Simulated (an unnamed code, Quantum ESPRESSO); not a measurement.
# TbAl3 (Pm-3m): what goes wrong in a phonon run

What do faulty inputs do to a phonon run on TbAl3 (Pm-3m)?

Calculated with Quantum ESPRESSO 7.5; DFT PBEsol, scalar-relativistic, plane waves, PseudoDojo norm-conserving, 4f in core pseudopotentials.

### Step 1. Starting point

The structure is cubic, space group Pm-3m (No. 221). Conventional cell: a = 4.217 Å, b = 4.217 Å, c = 4.217 Å, α = 90.00°, β = 90.00°, γ = 90.00°. Tb has 12 Al at 2.98 Å nearest. Nearest to Al lie 8 Al at 2.98 Å and 4 Tb at 2.98 Å. Farther neighbours are not listed.

### Step 2. Ground state

Perturbation theory inherits every error of the wavefunctions, so the threshold is set near the limit of the arithmetic. Occupations are smeared.

Input file scf.in:

```
 &control
    calculation='scf',
    prefix='x',
    outdir='./tmp',
    pseudo_dir='./pseudo',
    tprnfor=.true.,
    tstress=.true.,
 /
 &system
    ibrav=0,
    nat=4,
    ntyp=2,
    ecutwfc=42.0,
    input_dft='pbesol',
    occupations='smearing',
    smearing='mv',
    degauss=0.02,
 /
 &electrons
    conv_thr=1.0d-12,
    mixing_beta=0.7,
    electron_maxstep=100,
 /
ATOMIC_SPECIES
 Tb    158.9254  Tb.upf
 Al     26.9815  Al.upf
CELL_PARAMETERS angstrom
     4.216624352    0.000000000    0.000000000
     0.000000000    4.216624352    0.000000000
     0.000000000    0.000000000    4.216624352
ATOMIC_POSITIONS crystal
 Tb     0.000000000   0.000000000   0.000000000
 Al     0.500000000   0.500000000   0.000000000
 Al     0.500000000   0.000000000   0.500000000
 Al     0.000000000   0.500000000   0.500000000
K_POINTS automatic
 8 8 8 0 0 0
```

Run with:

```console
> OMP_NUM_THREADS=1 mpirun -n 4 pw.x -nk 4 -in scf.in > scf.out
```

The program printed:

```text
[banners, grids, parts of the stress and lines that vanish by symmetry left out]
Program PWSCF v.7.5
     IMPORTANT: XC functional enforced from input :
     Exchange-correlation= PBESOL
                           (   1   4  10   8   0   0   0)
[...]
kinetic-energy cutoff     =      42.0000  Ry
     charge density cutoff     =     168.0000  Ry
     scf convergence threshold =      1.0E-12
[...]
Exchange-correlation= PBESOL
                           (   1   4  10   8   0   0   0)
[...]
48 Sym. Ops., with inversion, found
[...]
number of k points=    35  Marzari-Vanderbilt smearing, width (Ry)=  0.0200
[...]
End of self-consistent calculation
[...]
the Fermi energy is     9.4917 ev
!    total energy              =     -99.15039739 Ry
[...]
convergence has been achieved in  14 iterations
[...]
atom    1 type  1   force =     0.00000000    0.00000000    0.00000000
     atom    2 type  2   force =     0.00000000    0.00000000    0.00000000
     atom    3 type  2   force =     0.00000000    0.00000000    0.00000000
     atom    4 type  2   force =     0.00000000    0.00000000    0.00000000
     Total force =     0.000000     Total SCF correction =     0.000000
[...]
total   stress  (Ry/bohr**3)                   (kbar)     P=       -0.47
[...]
XML data file, charge density, pseudopotentials, collected wavefunctions

   JOB DONE.
```

Run time: 9.7 s. Hardware: 4 MPI ranks of Arm Neoverse V1, shared host.

This step gave:

```yaml
volume_per_atom: 18.74 Å³
pressure: -0.04700 GPa
gap_on_the_k_mesh: 0 eV
```

The cell stands at -0.047 GPa, close enough for phonons.

### Step 3. Zone-centre response

At q = 0 one unit cell holds all displacements; symmetry groups them into irreducible representations that are solved one by one. With smeared occupations no response to a homogeneous field can be asked.

Input file ph.in:

```
phonons
 &inputph
    prefix='x',
    outdir='./tmp',
    fildyn='g.dyn',
    tr2_ph=1.0d-18,
    alpha_mix(1)=0.4,
    nmix_ph=8,
 /
0.000000000 0.000000000 0.000000000
```

Run with:

```console
> OMP_NUM_THREADS=1 mpirun -n 4 ph.x -nk 4 -in ph.in > ph.out
```

The program printed:

```text
[banners, grids, parts of the stress and lines that vanish by symmetry left out]
[banner, memory and clock lines left out]
Program PHONON v.7.5

     ./tmp/x.save/

     IMPORTANT: XC functional enforced from input :
     Exchange-correlation= PBESOL
                           (   1   4  10   8   0   0   0)
     Any further DFT definition will be discarded
     Please, verify this is what you really want

     G-vector sticks info

     Reading collected, re-writing distributed wavefunctions in ./tmp/

     Number and degeneracy of irreps per q-point
       N         xq(1)         xq(2)         xq(3)   N irreps
       1   0.000000000   0.000000000   0.000000000       4
        3   3   3   3

     Calculation of q =    0.0000000   0.0000000   0.0000000

     phonons

     bravais-lattice index     =            0
     lattice parameter (alat)  =       7.9683  a.u.
     unit-cell volume          =     505.9311 (a.u.)^3
     number of atoms/cell      =            4
     number of atomic types    =            2
     kinetic-energy cut-off    =      42.0000  Ry
     charge density cut-off    =     168.0000  Ry
     convergence threshold     =      1.0E-18
     beta                      =       0.4000
     number of iterations used =            8
     Exchange-correlation= PBESOL
                           (   1   4  10   8   0   0   0)

     celldm(1)=    7.96827  celldm(2)=    0.00000  celldm(3)=    0.00000
     celldm(4)=    0.00000  celldm(5)=    0.00000  celldm(6)=    0.00000

     crystal axes: (cart. coord. in units of alat)
               a(1) = (  1.0000  0.0000  0.0000 )
               a(2) = (  0.0000  1.0000  0.0000 )
               a(3) = (  0.0000  0.0000  1.0000 )

     reciprocal axes: (cart. coord. in units 2 pi/alat)
               b(1) = (  1.0000  0.0000  0.0000 )
               b(2) = (  0.0000  1.0000  0.0000 )
               b(3) = (  0.0000  0.0000  1.0000 )

     Atoms inside the unit cell:

     Cartesian axes

     site n.  atom      mass           positions (alat units)
        1  Tb    158.9254   tau(    1) = (    0.00000    0.00000    0.00000  )
        2  Al     26.9815   tau(    2) = (    0.50000    0.50000    0.00000  )
        3  Al     26.9815   tau(    3) = (    0.50000    0.00000    0.50000  )
        4  Al     26.9815   tau(    4) = (    0.00000    0.50000    0.50000  )

     Computing dynamical matrix for
                    q = (   0.0000000   0.0000000   0.0000000 )

     49 Sym.Ops. (with q -> -q+G )

     G cutoff =  270.1949  (  18805 G-vectors)     FFT grid: ( 36, 36, 36)

     number of k points=    35  Marzari-Vanderbilt smearing, width (Ry)=  0.0200
                       cart. coord. in units 2pi/alat
        k(    1) = (   0.0000000   0.0000000   0.0000000), wk =   0.0039062
        k(    2) = (   0.0000000   0.0000000   0.1250000), wk =   0.0234375
        k(    3) = (   0.0000000   0.0000000   0.2500000), wk =   0.0234375
        [... further k-points left out ...]

     PseudoPot. # 1 for Tb read from file:
     ./pseudo/Tb.upf
     Pseudo is Norm-conserving + core correction, Zval = 11.0
     Using radial grid of 1792 points,  7 beta functions with:
                l(1) =   0
                l(2) =   0
                l(3) =   1
                l(4) =   1
                l(5) =   2
                l(6) =   2
                l(7) =   3

     PseudoPot. # 2 for Al read from file:
     ./pseudo/Al.upf
     Pseudo is Norm-conserving + core correction, Zval =  3.0
     Using radial grid of 1876 points,  6 beta functions with:
                l(1) =   0
                l(2) =   0
                l(3) =   1
                l(4) =   1
                l(5) =   2
                l(6) =   2

     Mode symmetry, O_h (m-3m)  point group:

     Atomic displacements:
     There are    4 irreducible representations

     Representation     1      3 modes -  To be done

     Representation     2      3 modes -  To be done

     Representation     3      3 modes -  To be done

     Representation     4      3 modes -  To be done

     Alpha used in Ewald sum =   1.6000

     Representation #   1 modes #   1   2   3

     Self-consistent Calculation
      thresh= 1.000E-02 alpha_mix =  0.400 |ddv_scf|^2 =  4.467E-08
      thresh= 2.114E-05 alpha_mix =  0.400 |ddv_scf|^2 =  4.016E-10
      thresh= 2.004E-06 alpha_mix =  0.400 |ddv_scf|^2 =  1.113E-10
      thresh= 1.055E-06 alpha_mix =  0.400 |ddv_scf|^2 =  5.636E-12
      thresh= 2.374E-07 alpha_mix =  0.400 |ddv_scf|^2 =  1.135E-14
      thresh= 1.065E-08 alpha_mix =  0.400 |ddv_scf|^2 =  1.368E-15
      thresh= 3.699E-09 alpha_mix =  0.400 |ddv_scf|^2 =  5.464E-17
      thresh= 7.392E-10 alpha_mix =  0.400 |ddv_scf|^2 =  3.684E-19

     End of self-consistent calculation

     Convergence has been achieved

     Representation #   2 modes #   4   5   6

     Self-consistent Calculation
      thresh= 1.000E-02 alpha_mix =  0.400 |ddv_scf|^2 =  4.963E-08
      thresh= 2.228E-05 alpha_mix =  0.400 |ddv_scf|^2 =  3.318E-10
      thresh= 1.822E-06 alpha_mix =  0.400 |ddv_scf|^2 =  1.049E-10
      thresh= 1.024E-06 alpha_mix =  0.400 |ddv_scf|^2 =  1.803E-12
      thresh= 1.343E-07 alpha_mix =  0.400 |ddv_scf|^2 =  4.224E-14
      thresh= 2.055E-08 alpha_mix =  0.400 |ddv_scf|^2 =  1.123E-15
[...]
End of self-consistent calculation

     Convergence has been achieved

     Representation #   3 modes #   7   8   9

     Self-consistent Calculation
[...]
End of self-consistent calculation

     Convergence has been achieved

     Representation #   4 modes #  10  11  12

     Self-consistent Calculation
[...]
thresh= 3.858E-06 alpha_mix =  0.400 |ddv_scf|^2 =  3.817E-10
      thresh= 1.954E-06 alpha_mix =  0.400 |ddv_scf|^2 =  1.796E-11
      thresh= 4.238E-07 alpha_mix =  0.400 |ddv_scf|^2 =  2.980E-13
      thresh= 5.459E-08 alpha_mix =  0.400 |ddv_scf|^2 =  6.416E-15
      thresh= 8.010E-09 alpha_mix =  0.400 |ddv_scf|^2 =  1.645E-16
      thresh= 1.282E-09 alpha_mix =  0.400 |ddv_scf|^2 =  1.263E-17
      thresh= 3.554E-10 alpha_mix =  0.400 |ddv_scf|^2 =  1.220E-20

     End of self-consistent calculation

     Convergence has been achieved

     Number of q in the star =    1
     List of q in the star:
          1   0.000000000   0.000000000   0.000000000

     Diagonalizing the dynamical matrix

     q = (    0.000000000   0.000000000   0.000000000 )

 **************************************************************************
     freq (    1) =      -0.121610 [THz] =      -4.056484 [cm-1]
     freq (    2) =      -0.121610 [THz] =      -4.056484 [cm-1]
     freq (    3) =      -0.121610 [THz] =      -4.056484 [cm-1]
     freq (    4) =       5.345515 [THz] =     178.307199 [cm-1]
     freq (    5) =       5.345515 [THz] =     178.307199 [cm-1]
     freq (    6) =       5.345515 [THz] =     178.307199 [cm-1]
     freq (    7) =       7.544538 [THz] =     251.658686 [cm-1]
     freq (    8) =       7.544538 [THz] =     251.658686 [cm-1]
     freq (    9) =       7.544538 [THz] =     251.658686 [cm-1]
     freq (   10) =       8.486151 [THz] =     283.067543 [cm-1]
     freq (   11) =       8.486151 [THz] =     283.067543 [cm-1]
     freq (   12) =       8.486151 [THz] =     283.067543 [cm-1]
 **************************************************************************

     Mode symmetry, O_h (m-3m)  point group:

     freq (   1-   3) =         -4.1  [cm-1]   --> T_1u G_15  G_4- I
     freq (   4-   6) =        178.3  [cm-1]   --> T_1u G_15  G_4- I
     freq (   7-   9) =        251.7  [cm-1]   --> T_2u G_25  G_5-
     freq (  10-  12) =        283.1  [cm-1]   --> T_1u G_15  G_4- I
```

The job ended after 2.6 min (4 MPI ranks; 10 min of CPU time).

Read from the output:

* largest acoustic frequency at the zone centre before the sum rule: -4.06 cm⁻¹
* highest optical zone-centre mode (no LO-TO term): 283.1 cm⁻¹
* lowest optical zone-centre mode: 178.3 cm⁻¹

The acoustic modes at Γ come out as far as 4.1 cm⁻¹ from zero, where they should vanish, a small numerical error.

### Step 4. Ground state: a cutoff far too low

scf.in, as its differences from that of step 2:

```diff
@@ -12,3 +12,3 @@
     ntyp=2,
-    ecutwfc=42.0,
+    ecutwfc=6.0,
     input_dft='pbesol',
@@ -19,5 +19,5 @@
  &electrons
-    conv_thr=1.0d-12,
+    conv_thr=1.0d-10,
     mixing_beta=0.7,
-    electron_maxstep=100,
+    electron_maxstep=60,
  /
```

Run with:

```console
> OMP_NUM_THREADS=1 mpirun -n 4 pw.x -nk 4 -in scf.in > scf.out
```

The program printed:

```text
[banners, grids, parts of the stress and lines that vanish by symmetry left out]
[banner, memory and clock lines left out]
Program PWSCF v.7.5

[...]
Exchange-correlation= PBESOL
                           (   1   4  10   8   0   0   0)
[...]
kinetic-energy cutoff     =       6.0000  Ry
     charge density cutoff     =      24.0000  Ry
     scf convergence threshold =      1.0E-10
[...]
Exchange-correlation= PBESOL
                           (   1   4  10   8   0   0   0)
[...]
48 Sym. Ops., with inversion, found
[...]
number of k points=    35  Marzari-Vanderbilt smearing, width (Ry)=  0.0200
[...]
End of self-consistent calculation
[...]
the Fermi energy is    10.0218 ev
!    total energy              =     -96.31716250 Ry
[...]
convergence has been achieved in  10 iterations
[...]
atom    1 type  1   force =     0.00000000    0.00000000    0.00000000
     atom    2 type  2   force =     0.00000000    0.00000000    0.00000000
     atom    3 type  2   force =     0.00000000    0.00000000    0.00000000
     atom    4 type  2   force =     0.00000000    0.00000000    0.00000000
     Total force =     0.000000     Total SCF correction =     0.000000
[...]
total   stress  (Ry/bohr**3)                   (kbar)     P=    -1287.70
[...]
XML data file, charge density, pseudopotentials, collected wavefunctions
```

The job ended after 1.1 s (4 MPI ranks).

The program raised no error, yet the settings are not those of a careful run.

The fault: a cutoff far too low; the pressure is -128.8 GPa against -0.04700 GPa in the sound run.

The basis can't describe the potentials; the cutoff belongs at or above the value recommended for the files.

(Part 1 of 2 ends here.)

[Host names and launcher messages were left out of these logs when they were recorded.]

[Logs are printed without paths, hosts, clocks, repeated set-up lines and the standing remarks that a program may print on its own settings, such as how far it seeks lower states.]

[Hosts, paths, dates, database ids (printed as entryN), source tags and the programs' standing remarks are cut or masked in the printed files.]
